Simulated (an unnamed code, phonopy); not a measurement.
## Quasi-harmonic thermodynamics of CsH (Fm-3m)

Aim: the lattice, expansion, heat capacity and bulk modulus of CsH as it warms.

Calculated with the unnamed code; DFT LDA, scalar-relativistic, plane waves, PAW.

This is a report of a sequence of runs, with most program output left out.

The database entry behind the starting cell differs from later determinations by our own check (0.1 to 0.3 % short, probably kX units), so it need not match the best structure at ambient conditions.

## 1. The structure

It takes space group Fm-3m (No. 225, cubic). Conventional cell: a = 6.376 Å, b = 6.376 Å, c = 6.376 Å, α = 90.00°, β = 90.00°, γ = 90.00°. Nearest to Cs lie 6 H at 3.19 Å. H has 6 Cs at 3.19 Å nearest. Farther neighbours are not listed.

## 2. A first coarse run

Before spending time, one coarse run tells the gap and the pressure of the starting cell.

input.yaml reads:

```yaml
crystal:
  lattice:
    - [0.0, 3.188, 3.188]
    - [3.188, 0.0, 3.188]
    - [3.188, 3.188, 0.0]
  atoms:
    - { symbol: Cs, position: [0.0, 0.0, 0.0] }
    - { symbol: H, position: [0.5, 0.5, 0.5] }
kpoints:
  mp_grid: { grid: [6, 6, 6] }
hamiltonian:
  xc: lda
scf:
  occupations: { method: gaussian, width: 0.1 }
output:
  forces: true
  stress: true
  eigenvalues: true
```

Launch:

```console
> dft run input.yaml --threads 2 --pin off --max-ram 5120MiB --backend cpu --events-out ev --progress --plain --runs-dir out
```

Wall time 0.76 s (2 threads of Arm Neoverse V2, shared host); peak memory 0.27 GiB; 0.87 s of CPU time.

Numbers from this step:

| Quantity | Value |
| --- | --- |
| pressure | -1.251 GPa |
| gap on the k-mesh | 1.954 eV |
| volume per atom | 32.40 Å³ |

The start is under -1.3 GPa at this level and looks like an insulator or semiconductor on this mesh.

## 3. Finding the static equilibrium

The vibrations must be taken about the equilibrium of this functional, not about the starting cell, so the structure is relaxed.

input.yaml, the sections that differ from step 2:

```yaml
kpoints:
  mp_grid: { grid: [8, 8, 8] }
scf:
  occupations: { method: gaussian, width: 0.02 }
relax:
  adjacent_minimum: "off"
  f_tol: 0.005
  max_steps: 80
  cell: { stress_tol: 0.05 }
# crystal, hamiltonian, output: as in step 2
```

It took 5 s on 2 threads; peak memory 0.31 GiB.

Relaxation path:

```csv
step,energy less that of the first step (eV),largest force component (eV/Å),pressure (GPa),volume (Å³)
1,0.0000,0.0000,-1.25,64.80
2,-0.0253,0.0000,-0.75,60.88
3,-0.0358,0.0000,0.18,55.91
4,-0.0361,0.0000,-0.02,56.81
5*,-0.0353,0.0000,-0.03,56.81
```

Relaxation steps marked * repeat the geometry before them on a plane-wave basis chosen anew for their cell, so energy and pressure can jump there.

Forces are held to the 48 operations that the run works with; a distortion that breaks them can't arise in this run.

```csv
"conventional cell, symmetrised",before,after,change
a (Å),6.376,6.102,-4.3 %
b (Å),6.376,6.102,-4.3 %
c (Å),6.376,6.102,-4.3 %
volume (Å³/atom),32.40,28.40,-12.3 %
```

Final coordinates:

```cif
data_structure
_symmetry_space_group_name_H-M 'P 1'
_symmetry_Int_Tables_number 1
_cell_length_a 4.3149
_cell_length_b 4.3149
_cell_length_c 4.3149
_cell_angle_alpha 60.000
_cell_angle_beta 60.000
_cell_angle_gamma 60.000
_cell_volume 56.81
loop_
_atom_site_label
_atom_site_type_symbol
_atom_site_fract_x
_atom_site_fract_y
_atom_site_fract_z
_atom_site_occupancy
Cs1 Cs 0.00000 0.00000 0.00000 1
H2 H 0.50000 0.50000 0.50000 1
```

Numbers from this step:

* pressure: -0.02958 GPa
* gap on the k-mesh: 1.755 eV
* volume per atom: 28.40 Å³

The relaxation ends with a pressure of -0.03 GPa.

## 4. A second relaxation

The relaxation is run once more from where the first one ended, as the script does after a large change of volume or of the gap, with mesh and occupations reviewed.

input.yaml, as its differences from that of step 3:

```diff
@@ -2,5 +2,5 @@
   lattice:
-    - [0.0, 3.188, 3.188]
-    - [3.188, 0.0, 3.188]
-    - [3.188, 3.188, 0.0]
+    - [0.0, 3.0511182494, 3.0511182494]
+    - [3.0511182494, 0.0, 3.0511182494]
+    - [3.0511182494, 3.0511182494, 0.0]
   atoms:
```

Wall time 1.9 s (2 threads); peak memory 0.29 GiB.

Little changed from the start: no atom moved by 0.005 Å and no cell edge by 0.1 %.

## 5. Tight relaxation

The thresholds are tightened for a last relaxation ahead of the phonons, and where mesh or smearing change with them the cell follows.

input.yaml, the sections that differ from step 4:

```yaml
scf:
  occupations: { method: fixed }
relax:
  adjacent_minimum: "off"
  f_tol: 0.001
  max_steps: 60
  cell: { stress_tol: 0.01 }
# crystal, kpoints, hamiltonian, output: as in step 4
```

Wall time 3.3 s (2 threads); peak memory 0.29 GiB; 4.3 s of CPU time.

Little changed from the start: no atom moved by 0.005 Å and no cell edge by 0.1 %.

This step gave:

- pressure: -3.07e-4 GPa
- gap on the k-mesh: 1.751 eV
- volume per atom: 28.33 Å³

The residual pressure is -3.1e-4 GPa, small enough for phonons.

## 6. A faulty attempt

This input was changed on purpose, to see how the program answers.

input.yaml reads:

```yaml
crystal:
  lattice:
    - [0.0, 3.0486175218, 3.0486175218]
    - [3.0486175218, 0.0, 3.0486175218]
    - [3.0486175218, 3.0486175218, 0.0]
  atoms:
    - { symbol: Cs, position: [0.0, 0.0, 0.0] }
    - { symbol: H, position: [0.5, 0.5, 0.5] }
kpoints:
  mp_grid: { grid: [8, 8, 8] }
hamiltonian:
  xc: lda
scf:
  occupations: { method: fixed }
  max_iter: 60
output:
  eigenvalues: true
phonons:
  method: dfpt
  qmesh: [4, 4, 4]
  thermal_expansion: { pressure: "5 eV" }
```

Elapsed: 0.01 s, on 2 threads; peak memory 0.05 GiB.

The input was rejected at the start.

The program's message: “Error: YAML parse error: error: line 21 column 34: expected [pressure], got [energy] (`eV`)
  --> <input>:21:34
   |
19 |   method: dfpt
20 |   qmesh: [4, 4, 4]
21 |   thermal_expansion: { pressure: " …”

The fault put into the input: a pressure in the wrong unit.

## 7. Phonons on strained cells, q-mesh 2×2×2

Thermal expansion follows from how the free energy of the vibrations (and of the electrons in a metal) changes with strain, so the program makes strained cells, their phonons and a fit in one run.

input.yaml, the sections that differ from step 6:

```yaml
scf:
  occupations: { method: fixed }
phonons:
  method: dfpt
  qmesh: [2, 2, 2]
  temperatures: { t_max: 500.0, t_step: 25 }
  thermal_expansion: {}
# crystal, kpoints, hamiltonian, output: as in step 6
```

Wall time 4.2 min (2 threads); peak memory 0.59 GiB; 6.2 min of CPU time.

This step gave:

| Property | Result |
| --- | --- |
| pressure | -0.001407 GPa |
| volume expansion coefficient at 298 K | 94.42 1e-6/K |
| C_P at 298 K | 20.28 J/mol-atom/K |
| entropy at 298 K | 36.43 J/mol-atom/K |
| isothermal bulk modulus at 298 K | 9.571 GPa |
| Grüneisen parameter at 298 K | 0.8153 |
| volume at 298 K | 29.70 Å³/atom |
| principal linear expansion coefficients at 298 K | 31.47, 31.47, 31.47 1e-6/K |

Strained cells of the study; zero-point energy where phonons were solved; the pressures are stresses at a fixed cutoff and can carry an offset from the finite basis. Expansion cells, by row:

```csv
cell,|a| (Å),|b| (Å),|c| (Å),V (Å³/atom),E - E_lowest (meV/atom),"pressure, compression positive (GPa)",gap (eV),zero-point energy (meV/atom)
1,4.311,4.311,4.311,28.33,0,-0.008,1.751,-
2,4.346,4.346,4.346,29.02,0.601,-0.281,1.792,-
3,4.277,4.277,4.277,27.66,0.606,0.29,1.708,-
4,4.311,4.311,4.311,28.34,0,-0.009,1.751,56.73
5,4.333,4.333,4.333,28.76,0.24,-0.182,1.777,55.7
6,4.36,4.36,4.36,29.31,1.19,-0.387,1.808,54.42
7,4.385,4.385,4.385,29.8,2.644,-0.559,1.835,53.27
8,4.409,4.409,4.409,30.31,4.648,-0.72,1.861,52.13
9,4.434,4.434,4.434,30.83,7.187,-0.87,1.886,51
10,4.269,4.269,4.269,27.5,0.952,0.369,1.697,-
11,4.29,4.29,4.29,27.91,0.234,0.175,1.724,-
12,4.47,4.47,4.47,31.57,11.67,-1.066,1.92,-
```

Quasi-harmonic; a, b, c are the run's own cell vectors. Expansion, by row:

```csv
T (K),a (Å),b (Å),c (Å),alpha (deg),beta (deg),gamma (deg),cell volume (Å³/cell),alpha_a (1e-6/K),alpha_b (1e-6/K),alpha_c (1e-6/K),alpha_V (1e-6/K),C_P (J/mol-atom/K),C_V (J/mol-atom/K),S (J/mol-atom/K),B_T (GPa),B_S (GPa),Grueneisen,extrapolation,fit error (1e-6/K)
0,4.359,4.359,4.359,60,60,60,58.57,0,0,0,0,0,0,0,11.05,11.05,-,0,0
25,4.359,4.359,4.359,60,60,60,58.58,5.08,5.08,5.08,15.23,7.707,7.706,4.464,11.02,11.02,0.384,0,0.01
50,4.36,4.36,4.36,60,60,60,58.61,7.64,7.64,7.64,22.91,10.95,10.95,11.09,10.94,10.95,0.404,0,0.01
75,4.361,4.361,4.361,60,60,60,58.65,8.54,8.54,8.54,25.63,11.83,11.82,15.72,10.85,10.86,0.415,0,0.01
100,4.362,4.362,4.362,60,60,60,58.69,9.76,9.76,9.76,29.28,12.46,12.45,19.21,10.75,10.76,0.447,0,0.01
125,4.363,4.363,4.363,60,60,60,58.73,11.82,11.82,11.82,35.45,13.31,13.29,22.08,10.63,10.66,0.502,0,0.01
150,4.365,4.365,4.365,60,60,60,58.79,14.53,14.53,14.53,43.6,14.38,14.32,24.6,10.51,10.55,0.566,0,0.01
175,4.366,4.366,4.366,60,60,60,58.86,17.57,17.57,17.57,52.71,15.53,15.44,26.9,10.37,10.43,0.628,0,0.02
200,4.368,4.368,4.368,60,60,60,58.95,20.66,20.66,20.66,61.97,16.66,16.52,29.05,10.22,10.31,0.68,0,0.02
225,4.371,4.371,4.371,60,60,60,59.05,23.64,23.64,23.64,70.93,17.73,17.52,31.07,10.07,10.18,0.724,0,0.03
250,4.374,4.374,4.374,60,60,60,59.16,26.48,26.48,26.48,79.43,18.7,18.42,32.99,9.9,10.05,0.761,0,0.03
275,4.377,4.377,4.377,60,60,60,59.28,29.14,29.14,29.14,87.43,19.56,19.2,34.81,9.73,9.92,0.791,0,0.04
298.1,4.38,4.38,4.38,60,60,60,59.4,31.47,31.47,31.47,94.42,20.28,19.83,36.43,9.57,9.79,0.815,0,0.05
300,4.38,4.38,4.38,60,60,60,59.42,31.66,31.66,31.66,94.97,20.34,19.88,36.55,9.56,9.78,0.817,0,0.05
325,4.384,4.384,4.384,60,60,60,59.56,34.04,34.04,34.04,102.1,21.03,20.46,38.21,9.38,9.64,0.84,0,0.06
350,4.387,4.387,4.387,60,60,60,59.72,36.33,36.33,36.33,109,21.65,20.96,39.79,9.2,9.5,0.86,0,0.06
375,4.392,4.392,4.392,60,60,60,59.89,38.54,38.54,38.54,115.6,22.21,21.4,41.3,9.01,9.35,0.878,0,0.07
400,4.396,4.396,4.396,60,60,60,60.07,40.71,40.71,40.71,122.1,22.73,21.77,42.75,8.82,9.21,0.895,0,0.08
425,4.4,4.4,4.4,60,60,60,60.25,42.87,42.87,42.87,128.6,23.2,22.1,44.14,8.63,9.06,0.911,0,0.08
450,4.405,4.405,4.405,60,60,60,60.45,45.04,45.04,45.04,135.1,23.64,22.38,45.48,8.43,8.91,0.926,0,0.09
475,4.41,4.41,4.41,60,60,60,60.66,47.24,47.24,47.24,141.7,24.07,22.63,46.77,8.23,8.75,0.941,0,0.13
500,4.416,4.416,4.416,60,60,60,60.88,49.5,49.5,49.5,148.5,24.47,22.85,48.02,8.03,8.6,0.956,0,0.22
```

Table of expansion coefficient by temperature; values in 1e-6/K:

```csv
temperature (K),volume,principal 1
0,0,0
25,15.2,5.08
50,22.9,7.64
75,25.6,8.54
100,29.3,9.76
125,35.5,11.8
150,43.6,14.5
175,52.7,17.6
200,62.0,20.7
225,70.9,23.6
250,79.4,26.5
275,87.4,29.1
298,94.4,31.5
300,95.0,31.7
325,102,34.0
350,109,36.3
375,116,38.5
400,122,40.7
425,129,42.9
450,135,45.0
475,142,47.2
500,148,49.5
```

At 298 K the volume expansion is 94.4 × 10⁻⁶/K and B_T is 9.57 GPa. The program raised the cutoff to 487.2 eV by itself: with no cutoff typed, the study takes about 1.16 times the default for its relaxations and scales it with the volume for the phonons.

## 8. Free-energy fit

This step: DFT LDA, scalar-relativistic, plane waves, PAW (phonopy 4.10.0).

This step gave:

```
volume expansion coefficient at 300 K : 95.05 1e-6/K
isothermal bulk modulus at 300 K      : 9.55 GPa
C_P at 300 K                          : 20.34 J/mol-atom/K
Grüneisen parameter at 300 K          : 0.817
```

Energy (each curve on its own zero) against volume; values in meV/atom:

```csv
volume (Å³/atom),static,F at 0 K,F at 300 K,F at 500 K
28.335,0,2.85,3.91,5.4
28.763,0.24,2.07,2.81,3.83
29.307,1.19,1.73,2.03,2.4
29.805,2.64,2.04,1.88,1.61
30.311,4.65,2.9,2.22,1.28
30.827,7.19,4.31,3.05,1.39
```

Phonopy-qha, vinet fit of F(V) at each temperature. Qha vinet, by row:

```csv
T (K),fitted volume (Å³/atom),alpha_V (1e-6/K),B_T (GPa),C_P (J/mol-atom/K),Grueneisen
75,29.32,25.79,10.85,12,0.4179
100,29.34,29.7,10.74,12.59,0.453
125,29.37,35.77,10.63,13.39,0.5062
150,29.4,43.76,10.5,14.42,0.5682
175,29.43,52.75,10.37,15.55,0.6278
200,29.47,61.95,10.22,16.68,0.6799
225,29.52,70.91,10.06,17.74,0.7236
250,29.58,79.43,9.89,18.7,0.76
275,29.64,87.47,9.72,19.57,0.7906
300,29.71,95.05,9.55,20.34,0.8167
325,29.78,102.2,9.37,21.04,0.8395
350,29.86,109.1,9.18,21.66,0.8598
375,29.94,115.8,9,22.22,0.8783
400,30.03,122.3,8.81,22.73,0.8954
425,30.13,128.8,8.62,23.21,0.9115
450,30.23,135.3,8.43,23.65,0.9269
475,30.33,141.8,8.23,24.07,0.9419
```

Table of volume expansion coefficient by temperature; values in 1e-6/K:

```csv
temperature (K),"phonopy-qha, Vinet",unnamed code's own study
75,25.8,25.6
100,29.7,29.3
125,35.8,35.5
150,43.8,43.6
175,52.8,52.7
200,62.0,62.0
225,70.9,70.9
250,79.4,79.4
275,87.5,87.4
300,95.0,95.0
325,102,102
350,109,109
375,116,116
400,122,122
425,129,129
450,135,135
475,142,142
```

The fit gives a volume expansion of 95.0 × 10⁻⁶/K at 300 K, against 94.4 at 298 K from the study itself, whose static fit uses more cells.

## 9. Phonons on strained cells, q-mesh 4×4×4

This step: DFT LDA, scalar-relativistic, plane waves, PAW (unnamed code).

input.yaml, as its differences from that of step 7:

```diff
@@ -18,3 +18,3 @@
   method: dfpt
-  qmesh: [2, 2, 2]
+  qmesh: [4, 4, 4]
   temperatures: { t_max: 500.0, t_step: 25 }
```

Wall time 19 min (2 threads); peak memory 1.1 GiB.

Numbers from this step:

| Quantity | Value |
| --- | --- |
| volume expansion coefficient at 298 K | 101.5 1e-6/K |
| C_P at 298 K | 20.37 J/mol-atom/K |
| entropy at 298 K | 36.27 J/mol-atom/K |
| isothermal bulk modulus at 298 K | 9.621 GPa |
| Grüneisen parameter at 298 K | 0.8823 |
| volume at 298 K | 29.76 Å³/atom |
| principal linear expansion coefficients at 298 K | 33.83, 33.83, 33.83 1e-6/K |

Strained cells of the study; zero-point energy where phonons were solved; the pressures are stresses at a fixed cutoff and can carry an offset from the finite basis. Expansion cells, by row:

```csv
cell,|a| (Å),|b| (Å),|c| (Å),V (Å³/atom),E - E_lowest (meV/atom),"pressure, compression positive (GPa)",gap (eV),zero-point energy (meV/atom)
1,4.311,4.311,4.311,28.33,0,-0.008,1.751,-
2,4.346,4.346,4.346,29.02,0.601,-0.281,1.792,-
3,4.277,4.277,4.277,27.66,0.606,0.29,1.708,-
4,4.311,4.311,4.311,28.34,0,-0.009,1.751,56.92
5,4.333,4.333,4.333,28.76,0.24,-0.182,1.777,55.88
6,4.364,4.364,4.364,29.37,1.355,-0.411,1.812,54.43
7,4.39,4.39,4.39,29.91,3.008,-0.592,1.84,53.2
8,4.416,4.416,4.416,30.45,5.286,-0.761,1.868,51.97
9,4.443,4.443,4.443,31,8.169,-0.919,1.894,50.76
10,4.269,4.269,4.269,27.5,0.952,0.369,1.697,-
11,4.29,4.29,4.29,27.91,0.234,0.175,1.724,-
12,4.478,4.478,4.478,31.75,12.9,-1.111,1.927,-
```

(Part 1 of 2 ends here.)

[Logs are printed without paths, hosts, clocks, repeated set-up lines and the standing remarks that a program may print on its own settings, such as how far it seeks lower states.]

[Hosts, paths, dates, database ids (printed as entryN), source tags and the programs' standing remarks are cut or masked in the printed files.]

[A step with changed settings may run another functional than the one named; its input shows which.]

[Pressures of single members of a volume series are the stress at the run's cutoff; with an incomplete basis they can lie off −dE/dV of the same runs, and they are not shown converged.]
